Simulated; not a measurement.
## Band extrema and thermoelectric coefficients of SiO2

How do electrons and holes move in SiO2? Find the band edges, their curvature and the transport coefficients against doping.

Program: an electronic-structure code. Level of theory: DFT PBEsol, scalar-relativistic, plane waves, PAW; PAW set soft_1. Results are calculated unless marked as measured.

**1. Set-up**

Symmetry: I2_12_12_1, No. 24, orthorhombic system. Conventional cell: a = 4.249 Å, b = 4.665 Å, c = 15.514 Å, α = 90.00°, β = 90.00°, γ = 90.00°. Si has 4 O at 1.64 to 1.67 Å nearest. Nearest to Si lie 4 O at 1.63 to 1.65 Å. O has 2 Si at 1.64 to 1.65 Å nearest. Nearest to O lie 2 Si at 1.67 Å. Nearest to O lie 2 Si at 1.63 Å. Farther neighbours and most contacts between anions are not listed.

**2. A first look on a coarse mesh**

A cheap first run: it tells metal from semiconductor and sets the mesh and the occupations of what follows.

The input, input.yaml:

```yaml
crystal:
  lattice:
    - [-2.124666, 2.332455, 7.757171]
    - [2.124666, -2.332455, 7.757171]
    - [2.124666, 2.332455, -7.757171]
  atoms:
    - { symbol: Si, position: [0.187006, 0.937006, 0.25] }
    - { symbol: Si, position: [0.440067, 0.190067, 0.25] }
    - { symbol: Si, position: [0.059933, 0.309933, 0.75] }
    - { symbol: Si, position: [0.312994, 0.562994, 0.75] }
    - { symbol: O, position: [0.287782, 0.108271, 0.655058] }
    - { symbol: O, position: [0.212218, 0.867276, 0.820489] }
    - { symbol: O, position: [0.546787, 0.391729, 0.679511] }
    - { symbol: O, position: [0.071472, 0.25, 0.321472] }
    - { symbol: O, position: [0.75, 0.092787, 0.342787] }
    - { symbol: O, position: [0.25, 0.407213, 0.157213] }
    - { symbol: O, position: [0.428528, 0.75, 0.178528] }
    - { symbol: O, position: [0.953213, 0.632724, 0.844942] }
kpoints:
  mp_grid: { grid: [6, 6, 6] }
hamiltonian:
  xc: pbesol
  pseudopotentials: { kind: paw, paw: { folder: soft_1 }, xc_functional: pbe }
scf:
  occupations: { method: gaussian, width: 0.1 }
output:
  forces: true
  stress: true
  eigenvalues: true
basis:
  ecutwfc: 600.0
```

On the command line:

```console
$ dft run input.yaml --threads 4 --pin off --max-ram 16384MiB --backend cpu --events-out ev --progress --plain --runs-dir out
```

Numbers of over 12 decimals in the logs are rounded to 6 here.

Log:

```text
basis.fft_grid_basis auto: the FFT boxes are laid along the combinations [[1, 0, 1], [0, 1, 1], [0, 0, 1]] of the cell's own vectors, 4.665, 4.249 and 8.374 Å long. The dense box has 40×36×72 points. Along the cell's own vectors, as sized, it would have 72×72×72, 3.60 times as many. Of the 4 symmetry operations that the crystal satisfies within crystal.symmetry.tolerance (time reversal apart; of a slab, those that ke [...]
Engine: dft, aarch64-unknown-linux-gnu
Pseudopotentials: kind: paw
Pseudopotential: Si, paw, valence charge 4, recommended cutoff 420 eV (normal), soft_1/Si.paw
Pseudopotential: O, paw, valence charge 6, recommended cutoff 420 eV (normal), soft_1/O.paw
Functional definition: PBEsol
  exchange = pbesol_x
  correlation = pbesol_c
Crystal: 12 atoms, lattice volume = 153.768 Å³
Basis set: ecut = 600 eV, 5187 PW (Γ), FFT grids on a1+a3, a2+a3, a3, exchange–correlation on 80×72×144 points (8 copies of the dense FFT grid, shifted against one another)
Bands: 44, of which v1, the nominal top of the filled ones, is band 32 counted from 1 (31 counted from 0)
Symmetry: 4 space group operations
Space group: I212121 (ITA 24), of the structure as read, at distance tolerance 5.4e-5 Å
k-points: 46 of 216 (time reversal used)
Non-local potential: Si, projectors of the file, l = 0: 2, l = 1: 2, l = 2: 1
Non-local potential: O, projectors of the file, l = 0: 2, l = 1: 2, l = 2: 1
PAW form: soft (Blöchl's): semilocal exchange-correlation on the pseudo side does not see the compensation charge
PAW frozen core: Si, regenerated for the run's functional, and the local potential with it (the file was generated under x = pbe(κ = 0.804, μ = 0.219515), c = pbe(β = 0.066725))
PAW frozen core: O, regenerated for the run's functional, and the local potential with it (the file was generated under x = pbe(κ = 0.804, μ = 0.219515), c = pbe(β = 0.066725))
PAW one-centre angular grid: Si, 110 points (default); XC on 64 Gauss nodes
PAW one-centre angular grid: O, 110 points (default); XC on 64 Gauss nodes
Initial density: superposition of atomic densities (chi_scale 0.1, normalization cell, long waves kept (reshape's long-wave potential 0.05 eV rms))
Initial wavefunctions: pseudopotential atomic-orbital guess
Functional: x = pbesol(κ = 0.804, μ = 0.123457), c = pbesol(β = 0.046)
SCF iter   1: F=—  HF=-6989.941669 eV  |F-HF|=—  |Δ(HF+E_count)|=         —  Δρ=1.15e-1  dr2=1.89e1  ethr=3.10e-3  ⟨swp⟩=7.4  Hψ=10517  notcnv=0  defer=7
preconditioner: auto → Resta (q_TF=auto, 2.357 Å⁻¹)  ε∞=2.9  [insulator: Δε(μ)=6.368 eV  Ē_g=17.210 eV  σ=0.100 eV  W_gap=1.00  n_scr=32 (ndim 8)  ℏωp=24.0 eV  f_vac=0.051  D(μ)=0.00/eV (n_scr^D=0)  ε∞_Penn≈2.9]
SCF iter   2: F=—  HF=-6984.889963 eV  |F-HF|=—  |Δ(HF+E_count)|=    5.05e0  Δρ=4.26e-2  dr2=1.27e0  ethr=3.10e-3  ⟨swp⟩=3.9  Hψ=4723  notcnv=0  defer=218
SCF iter   3: F=—  HF=-6984.718840 eV  |F-HF|=—  |Δ(HF+E_count)|=   1.71e-1  Δρ=2.05e-2  dr2=3.83e-1  ethr=1.99e-3  ⟨swp⟩=2.0  Hψ=2155  notcnv=0  defer=80
automatic band count: iteration 3 solves 41 bands in place of 44: the levels show a gap, and the empty bands left out lie too high to hold charge; the band table lists the bands solved (type scf.n_extra_bands for more)
SCF iter   4: F=—  HF=-6984.699686 eV  |F-HF|=—  |Δ(HF+E_count)|=   1.92e-2  Δρ=1.88e-3  dr2=4.92e-3  ethr=5.98e-4  ⟨swp⟩=3.0  Hψ=3252  notcnv=0  defer=80
SCF iter   5: F=—  HF=-6984.706127 eV  |F-HF|=—  |Δ(HF+E_count)|=   6.44e-3  Δρ=1.48e-3  dr2=2.42e-3  ethr=7.69e-6  ⟨swp⟩=2.0  Hψ=3272  notcnv=0  defer=80
SCF iter   6: F=—  HF=-6984.705987 eV  |F-HF|=—  |Δ(HF+E_count)|=   1.40e-4  Δρ=3.30e-4  dr2=1.53e-4  ethr=3.78e-6  ⟨swp⟩=2.0  Hψ=2979  notcnv=0  defer=80
SCF iter   7: F=—  HF=-6984.706090 eV  |F-HF|=—  |Δ(HF+E_count)|=   1.03e-4  Δρ=8.00e-5  dr2=9.14e-6  ethr=2.39e-7  ⟨swp⟩=2.0  Hψ=2910  notcnv=0  defer=80
SCF iter   8: F=—  HF=-6984.706199 eV  |F-HF|=—  |Δ(HF+E_count)|=   1.09e-4  Δρ=5.51e-5  dr2=3.41e-6  ethr=1.43e-8  ⟨swp⟩=2.0  Hψ=3121  notcnv=0  defer=80
SCF iter   9: F=—  HF=-6984.706198 eV  |F-HF|=—  |Δ(HF+E_count)|=   1.53e-7  Δρ=1.07e-5  dr2=1.76e-7  ethr=5.32e-9  ⟨swp⟩=2.0  Hψ=2963  notcnv=0  defer=80
SCF iter  10: F=-6984.706199 eV  HF=-6984.706199 eV  |F-HF|=1.34e-8  |Δ(HF+E_count)|=   2.04e-7  Δρ=2.54e-6  dr2=1.23e-8  ethr=1.56e-10  ⟨swp⟩=14.0  Hψ=9901  notcnv=0
SCF 1 converged in 10 iterations: F = -6984.706199 eV  dr2 = 1.23e-8
  greatest PAW one-centre occupation: 0.861 electrons in one spin orbital (limit 2), on the O atom at site 11 (counted from 0), in its partial waves of l = 0
SCF converged after 10 iterations
Free energy (F): -6984.706199 eV
Harris-Foulkes:  -6984.706199 eV  (|F-HF|=1.34e-8)
Internal energy: -6984.706199 eV  (E = F + TS)
E sigma→0 (E₀):  -6984.706199 eV
Fermi energy:    4.759284 eV
--- Per-component energies (eV) ---
  E_band       = -282.463290
  E_kinetic    = 1542.036281
  E_local      = -3993.651960  (includes V_loc(G=0)·N_el)
  E_nonlocal   = 508.116078
  E_hartree    = 1471.776976
  E_xc         = -792.799863
  E_vxc        = -921.653780  (∫ρ·V_xc dr)
  E_paw        = -3253.012031  (= ΣΔE_a)
  E_vpaw       = -360.862751  (= ΣTr[D̂ρ^β])
  E_aug_tail   = 0.001630  (compensation charges beyond the density's cutoff)
  E_ewald      = -2467.581856
  E_core_change = 0.408546  (= ΣΔE_core)
  E_smearing   = -0.000000  (= −TS)
  E_closure    = 0.000000  (closes the sum)
  Σ components = -6984.706199   (vs F -6984.706199, Δ=0.00e0)
--- Forces (eV/Å), atoms counted from 1 ---
  atom   1  Si     0.00000000     0.00000000     0.04323839
  atom   2  Si     0.00000000     0.00000000    -0.03581897
  atom   3  Si     0.00000000     0.00000000     0.03581897
  atom   4  Si     0.00000000     0.00000000    -0.04323839
  atom   5  O      0.03450050    -0.16617621    -0.01815287
  atom   6  O      0.03450050     0.16617621     0.01815287
  atom   7  O     -0.03450050    -0.16617621     0.01815287
  atom   8  O      0.00000000     0.20880653     0.00000000
  atom   9  O      0.11127927     0.00000000     0.00000000
  atom  10  O     -0.11127927     0.00000000    -0.00000000
  atom  11  O      0.00000000    -0.20880653     0.00000000
  atom  12  O     -0.03450050     0.16617621    -0.01815287
  max |Σ_I F_I| component: 1.39e-17 eV/Å
--- Stress (GPa, compression-positive) ---
       -3.324417       0.000000       0.000000
        0.000000      -1.996101       0.000000
        0.000000       0.000000      -3.431797
  P = ⅓ Tr σ = -2.9174 GPa (-29.174 kbar)
--- Band table (eV; the first three rows and the last of 46) ---
  k-point 0: bands = [... 28 lower, 1.8133, 1.9995, 2.0675, 2.1442, 7.3157, 9.6939, 9.8483, 10.4509, ... 5 higher]
  k-point 1: bands = [... 28 lower, 1.7367, 1.9233, 2.0805, 2.1275, 8.0575, 9.7980, 10.3240, 10.6763, ... 5 higher]
  k-point 2: bands = [... 28 lower, 1.8177, 1.8721, 2.0897, 2.1801, 9.5800, 10.0124, 10.5043, 11.1969, ... 5 higher]
  k-point 45: bands = [... 28 lower, 1.7696, 2.0097, 2.0420, 2.2007, 8.1458, 8.9008, 9.5229, 10.2053, ... 5 higher]
```

It took 12 s on 4 threads of Arm Neoverse V1, shared host; peak memory 0.73 GiB; 45 s of CPU time.

Reading the cycles: dr2 is the Hartree energy of the density residual (eV), the measure of convergence; HF is the Harris–Foulkes estimate of the energy, which meets the free energy F at convergence.

Numbers from this step:

- free energy: -6984.7062 eV
- pressure: -2.917 GPa
- energy per atom: -582.0588 eV
- volume per atom: 12.81 Å³/atom
- VBM k: -0.5, -0.5, -0.5
- CBM k: 0, 0, 0
- gap on the ground-state mesh: 5.115 eV
- direct gap on the ground-state mesh: 5.172 eV

Force by atom:

```
atom  x (eV/Å)  y (eV/Å)  z (eV/Å)   size
 Si1     0.000     0.000     0.043  0.043
 Si2     0.000     0.000    -0.036  0.036
 Si3     0.000     0.000     0.036  0.036
 Si4     0.000     0.000    -0.043  0.043
  O5     0.035    -0.166    -0.018  0.171
  O6     0.035     0.166     0.018  0.171
  O7    -0.035    -0.166     0.018  0.171
  O8     0.000     0.209     0.000  0.209
  O9     0.111     0.000     0.000  0.111
 O10    -0.111     0.000     0.000  0.111
 O11     0.000    -0.209     0.000  0.209
 O12    -0.035     0.166    -0.018  0.171
```

The cell starts stretched (-2.9 GPa), and the mesh shows a gap of 5.11 eV.

**3. Relaxation**

Gaps and masses hang on the geometry, which is therefore relaxed at this level first.

Changes to input.yaml since step 2:

```diff
@@ -24,3 +24,3 @@
 scf:
-  occupations: { method: gaussian, width: 0.1 }
+  occupations: { method: gaussian, width: 0.02 }
 output:
@@ -31 +31,6 @@
   ecutwfc: 600.0
+relax:
+  adjacent_minimum: "off"
+  f_tol: 0.005
+  max_steps: 80
+  cell: { stress_tol: 0.05 }
```

Log:

```text
[...]
Crystal: 12 atoms, lattice volume = 153.768 Å³
Basis set: ecut = 600 eV, 5187 PW (Γ), FFT grids on a1+a3, a2+a3, a3, exchange–correlation on 80×72×144 points (8 copies of the dense FFT grid, shifted against one another)
Bands: 44, of which v1, the nominal top of the filled ones, is band 32 counted from 1 (31 counted from 0)
Symmetry: 4 space group operations
[...]
k-points: 46 of 216 (time reversal used)
[...]
SCF iter   1: F=—  HF=-6989.940674 eV  |F-HF|=—  |Δ(HF+E_count)|=         —  Δρ=1.15e-1  dr2=1.90e1  ethr=3.10e-3  ⟨swp⟩=7.0  Hψ=9956  notcnv=0  defer=20
[...]
SCF iter  10: F=-6984.706199 eV  HF=-6984.706199 eV  |F-HF|=1.13e-8  |Δ(HF+E_count)|=   1.86e-7  Δρ=1.93e-6  dr2=7.53e-9  ethr=1.56e-10  ⟨swp⟩=16.8  Hψ=12196  notcnv=0
SCF 1 converged in 10 iterations: F = -6984.706199 eV  dr2 = 7.53e-9
[...]
relax step   1: F+E_penalty+E_count = -6984.70619862 eV  Δ(F+E_penalty+E_count) = +0.000e0 eV  max|allowed force component| = 2.088e-1 eV/Å  Δτ_max = 0.0000 Å  P = -2.917 GPa  Ω = 153.768 Å³  (10 SCF iters, dr2 threshold 1.00e-7 eV, accepted)
Crystal: 12 atoms, lattice volume = 152.054 Å³
Basis set: ecut = 600 eV, 5095 PW (Γ), FFT grids on a1+a3, a2+a3, a3, exchange–correlation on 80×72×144 points (8 copies of the dense FFT grid, shifted against one another)
[...]
iter 1 solved again at ethr=9.69e-6 eV; its pass at ethr=3.10e-3 eV (dr2=6.20e-3 eV) is discarded
[...]
SCF iter   5: F=-6984.726666 eV  HF=-6984.726666 eV  |F-HF|=7.42e-8  |Δ(HF+E_count)|=   4.17e-6  Δρ=1.81e-5  dr2=3.77e-7  ethr=1.87e-9  ⟨swp⟩=10.1  Hψ=11357  notcnv=0
SCF 2 converged in 5 iterations: F = -6984.726666 eV  dr2 = 3.77e-7
[...]
relax step   2: F+E_penalty+E_count = -6984.72666639 eV  Δ(F+E_penalty+E_count) = -2.047e-2 eV  max|allowed force component| = 1.093e-1 eV/Å  Δτ_max = 0.0063 Å  P = -1.562 GPa  Ω = 152.054 Å³  energy of the carried Pulay correction = +2.335e-4 eV  (5 SCF iters, dr2 threshold 1.20e-6 eV, accepted)
Crystal: 12 atoms, lattice volume = 149.738 Å³
Basis set: ecut = 600 eV, 5015 PW (Γ), FFT grids on a1+a3, a2+a3, a3, exchange–correlation on 80×72×144 points (8 copies of the dense FFT grid, shifted against one another)
[...]
SCF iter   6: F=-6984.736217 eV  HF=-6984.736217 eV  |F-HF|=4.38e-8  |Δ(HF+E_count)|=   8.16e-9  Δρ=9.29e-6  dr2=1.06e-7  ethr=1.87e-9  ⟨swp⟩=6.8  Hψ=9038  notcnv=0
SCF 3 converged in 6 iterations: F = -6984.736217 eV  dr2 = 1.06e-7
[...]
relax step   3: F+E_penalty+E_count = -6984.73621716 eV  Δ(F+E_penalty+E_count) = -9.551e-3 eV  max|allowed force component| = 5.015e-2 eV/Å  Δτ_max = 0.0107 Å  P = +0.161 GPa  Ω = 149.738 Å³  energy of the carried Pulay correction = +5.532e-4 eV  (6 SCF iters, dr2 threshold 1.20e-6 eV, accepted)
[...]
relax step   4: F+E_penalty+E_count = -6984.73675173 eV  Δ(F+E_penalty+E_count) = -5.346e-4 eV  max|allowed force component| = 7.189e-3 eV/Å  Δτ_max = 0.0074 Å  P = -0.006 GPa  Ω = 149.339 Å³  energy of the carried Pulay correction = +6.088e-4 eV  (5 SCF iters, dr2 threshold 1.57e-7 eV, accepted)
[...]
relax step   5: F+E_penalty+E_count = -6984.73676458 eV  Δ(F+E_penalty+E_count) = -1.285e-5 eV  max|allowed force component| = 3.979e-3 eV/Å  Δτ_max = 0.0007 Å  P = +0.000 GPa  Ω = 149.325 Å³  energy of the carried Pulay correction = +6.108e-4 eV  (5 SCF iters, dr2 threshold 3.23e-9 eV, accepted)
[...]
SCF iter   1: F=—  HF=-6984.736086 eV  |F-HF|=—  |Δ(HF+E_count)|=         —  Δρ=2.92e-5  dr2=1.00e-7  ethr=6.11e-7  ⟨swp⟩=4.8  Hψ=17073  notcnv=0
eigensolver tolerance schedule: the retry pair's looser diagonalisation over-reported the residual by 3900.13 of it (diagonalisation noise at 3.32 of the residual, at the tolerance the schedule requests for it); recorded, not acted on — ethr = c·dr2/N_el stays at c = 1.0e-1
SCF iter   2: F=—  HF=-6984.736183 eV  |F-HF|=—  |Δ(HF+E_count)|=   9.69e-5  Δρ=1.53e-5  dr2=2.68e-8  ethr=1.57e-10  ⟨swp⟩=4.0  Hψ=5228  notcnv=0
[...]
SCF iter   5: F=-6984.736183 eV  HF=-6984.736183 eV  |F-HF|=7.28e-12  |Δ(HF+E_count)|=  1.73e-11  Δρ=1.80e-7  dr2=3.70e-11  ethr=1.00e-12  ⟨swp⟩=7.3  Hψ=8244  notcnv=0
SCF 6 converged in 5 iterations: F = -6984.736183 eV  dr2 = 3.70e-11
relax step   6: F+E_penalty+E_count = -6984.73618336 eV  Δ(F+E_penalty+E_count) = +5.812e-4 eV  max|allowed force component| = 4.007e-3 eV/Å  Δτ_max = 0.0000 Å  P = -0.001 GPa  Ω = 149.325 Å³  stress off target by 2.77e-3 GPa  SCF on the basis re-selected at this cell (its energy is not comparable with the rows above)  (5 SCF iters)
basis re-selected at this cell: Δ(F+E_penalty+E_count) = +5.812e-4 eV, ΔP = -0.002 GPa vs the last step (what re-selecting the basis moved, of the pressure what is left beyond the Pulay correction that the steps carried, after the strain that the cell walked since its last selection, with what the two solves' SCF thresholds leave and, on support functions, any second-order correction that the steps lacked; it is no m [...]
SCF converged after 5 iterations
Free energy (F): -6984.736183 eV
[...]
Internal energy: -6984.736183 eV  (E = F + TS)
E sigma→0 (E₀):  -6984.736183 eV
Fermi energy:    5.100664 eV
[...]
--- Forces (eV/Å), atoms counted from 1 ---
  atom   1  Si     0.00000000     0.00000000    -0.00191058
  atom   2  Si     0.00000000     0.00000000     0.00400673
  atom   3  Si     0.00000000     0.00000000    -0.00400673
  atom   4  Si     0.00000000     0.00000000     0.00191058
  atom   5  O      0.00023504    -0.00013680     0.00164176
  atom   6  O      0.00023504     0.00013680    -0.00164176
  atom   7  O     -0.00023504    -0.00013680    -0.00164176
  atom   8  O     -0.00000000     0.00026293     0.00000000
  atom   9  O     -0.00039287     0.00000000     0.00000000
  atom  10  O      0.00039287     0.00000000    -0.00000000
  atom  11  O      0.00000000    -0.00026293     0.00000000
  atom  12  O     -0.00023504     0.00013680     0.00164176
  max |Σ_I F_I| component: 1.08e-18 eV/Å
--- Stress (GPa, compression-positive) ---
       -0.002289       0.000000       0.000000
        0.000000      -0.002765       0.000000
        0.000000       0.000000       0.000659
  P = ⅓ Tr σ = -0.0015 GPa (-0.015 kbar)
--- Band table (eV; the first three rows and the last of 46) ---
  k-point 0: bands = [... 28 lower, 2.0543, 2.2460, 2.2965, 2.3937, 7.7458, 10.0631, 10.1146, 10.8267, ... 8 higher]
  k-point 1: bands = [... 28 lower, 1.9863, 2.1744, 2.3053, 2.3787, 8.5049, 10.1960, 10.6195, 11.0617, ... 8 higher]
  k-point 2: bands = [... 28 lower, 2.0714, 2.1174, 2.3524, 2.4198, 10.0560, 10.4856, 10.9894, 11.6015, ... 8 higher]
  k-point 45: bands = [... 28 lower, 2.0280, 2.2456, 2.2724, 2.4414, 8.5964, 9.3284, 9.8517, 10.4497, ... 8 higher]
--- Relaxed structure (5 steps of the walk, 5 accepted, 1 SCFs on fresh bases) ---
  F+E_penalty+E_count = -6984.73618336 eV   max|allowed force component| = 4.007e-3 eV/Å   (the final SCF, on the basis selected at the relaxed cell)
  cell:  # Å, volume = 149.3251 Å³
    - [-2.103630, 2.308368, 7.687733]
    - [2.103630, -2.308368, 7.687733]
    - [2.103630, 2.308368, -7.687733]
  atoms:
    - { symbol: Si, position: [0.187031, 0.937031, 0.25] }
    - { symbol: Si, position: [0.440087, 0.190087, 0.25] }
    - { symbol: Si, position: [0.059913, 0.309913, 0.750000] }
    - { symbol: Si, position: [0.312969, 0.562969, 0.750000] }
    - { symbol: O, position: [0.291467, 0.108568, 0.658971] }
    - { symbol: O, position: [0.208533, 0.867504, 0.817102] }
    - { symbol: O, position: [0.550402, 0.391432, 0.682898] }
    - { symbol: O, position: [0.068856, 0.250000, 0.318856] }
    - { symbol: O, position: [0.750000, 0.087188, 0.337188] }
    - { symbol: O, position: [0.25, 0.412812, 0.162812] }
    - { symbol: O, position: [0.431144, 0.750000, 0.181144] }
    - { symbol: O, position: [0.949598, 0.632496, 0.841029] }
```

The job ended after 74 s (4 threads; peak memory 0.81 GiB).

The steps of the relaxation:

```
step  energy less that of the first step (eV)  largest force component (eV/Å)  pressure (GPa)  volume (Å³)
   1                                   0.0000                          0.2088           -2.92       153.77
   2                                  -0.0205                          0.1093           -1.56       152.05
   3                                  -0.0300                          0.0501            0.16       149.74
   4                                  -0.0306                          0.0072           -0.01       149.34
   5                                  -0.0306                          0.0040            0.00       149.33
  6*                                  -0.0300                          0.0040            0.00       149.33
```

Relaxation steps marked * repeat the geometry before them on a plane-wave basis chosen anew for their cell, so energy and pressure can jump there.

The run keeps the 4 symmetry operations that it works with, so distortions that break them were not tested.

```
conventional cell, symmetrised  before   after  change
                         a (Å)   4.249   4.207  -1.0 %
                         b (Å)   4.665   4.617  -1.0 %
                         c (Å)  15.514  15.375  -0.9 %
              volume (Å³/atom)   12.81   12.44  -2.9 %
```

The atoms that moved most (Å, as changes of fractional coordinates times the final cell):

```
atom      dx      dy      dz  length
  O9  -0.024   0.000   0.000   0.024
 O10   0.024   0.000   0.000   0.024
 O12  -0.001  -0.017   0.001   0.017
  O6   0.001  -0.017  -0.001   0.017
  O7  -0.001   0.017  -0.001   0.017
  O5   0.001   0.017   0.001   0.017
  O8   0.000  -0.012   0.000   0.012
 O11   0.000   0.012   0.000   0.012
```

This step gave:

```
free energy                         : -6984.7362 eV
pressure                            : -0.001465 GPa
energy per atom                     : -582.0613 eV
volume per atom                     : 12.44 Å³/atom
VBM k                               : 0, -0.5, 0
gap on the ground-state mesh        : 5.290 eV
direct gap on the ground-state mesh : 5.352 eV
```

The relaxation ends with a largest force component of 0.0040 eV/Å and a pressure of 0.00 GPa.

(Part 1 of 4 ends here.)

[Launcher and loader lines and one remark on files are left out of these logs.]

[Logs are printed without paths, hosts, clocks, repeated set-up lines and the standing remarks that a program may print on its own settings, such as how far it seeks lower states.]

[Hosts, paths, dates, database ids (printed as entryN), source tags and the programs' standing remarks are cut or masked in the printed files.]
